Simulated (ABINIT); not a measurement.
An input for ABINIT 10.8.3.22 (patched build) (Li3OBr (Pm-3m)):

```
acell 3*1.0 Angstrom
rprim 
  3.948643000000 0.000000000000 0.000000000000
  0.000000000000 3.948643000000 0.000000000000
  0.000000000000 0.000000000000 3.948643000000
ntypat 3
znucl 3 35 8
natom 5
typat 1 1 1 2 3
xred 
  0.500000000000 0.000000000000 0.000000000000
  0.000000000000 0.000000000000 0.500000000000
  0.000000000000 0.500000000000 0.000000000000
  0.500000000000 0.500000000000 0.500000000000
  0.000000000000 0.000000000000 0.000000000000
pp_dirpath "pseudos"
pseudos "Li.upf, Br.upf, O.upf"
ecut 36
ngkpt 2 2 2
nshiftk 1
shiftk 0 0 0
kptopt 1
chksymbreak 0
iscf -2
irdden 1
istwfk *1
nband 212
nbdbuf 18
tolwfr 1e-09
nstep 60
prtvol 0
indata_prefix "in"
outdata_prefix "out"
tmpdata_prefix "tmp"
```

```sh
abinit run.abi > log
```

Estimate wall time and host memory on 1 MPI rank of Arm Neoverse V2, shared host.

It took 1.7 min; on shared hardware allow 52 s to 3.5 min. Peak host memory was 0.13 GiB.

[Paths, hosts, dates, memory and timing lines, banners, echoed tables and standing remarks are left out of the program output.]

[Logs are printed without paths, hosts, clocks, repeated set-up lines and the standing remarks that a program may print on its own settings, such as how far it seeks lower states.]

[Runs of the session that timed out or met a known fault of the program may be left out.]

[Hosts, paths, dates, database ids (printed as entryN), source tags and the programs' standing remarks are cut or masked in the printed files.]

[G0W0 gaps are taken among the corrected bands and points alone; a level outside them can change the order at an edge.]

[Where the unnamed code stands beside ABINIT at settings called matched, ABINIT's density can come from a denser mesh and the files from another edition; pairs whose starting gaps differed by over 0.03 eV were left out, so agreement reads better than it is.]
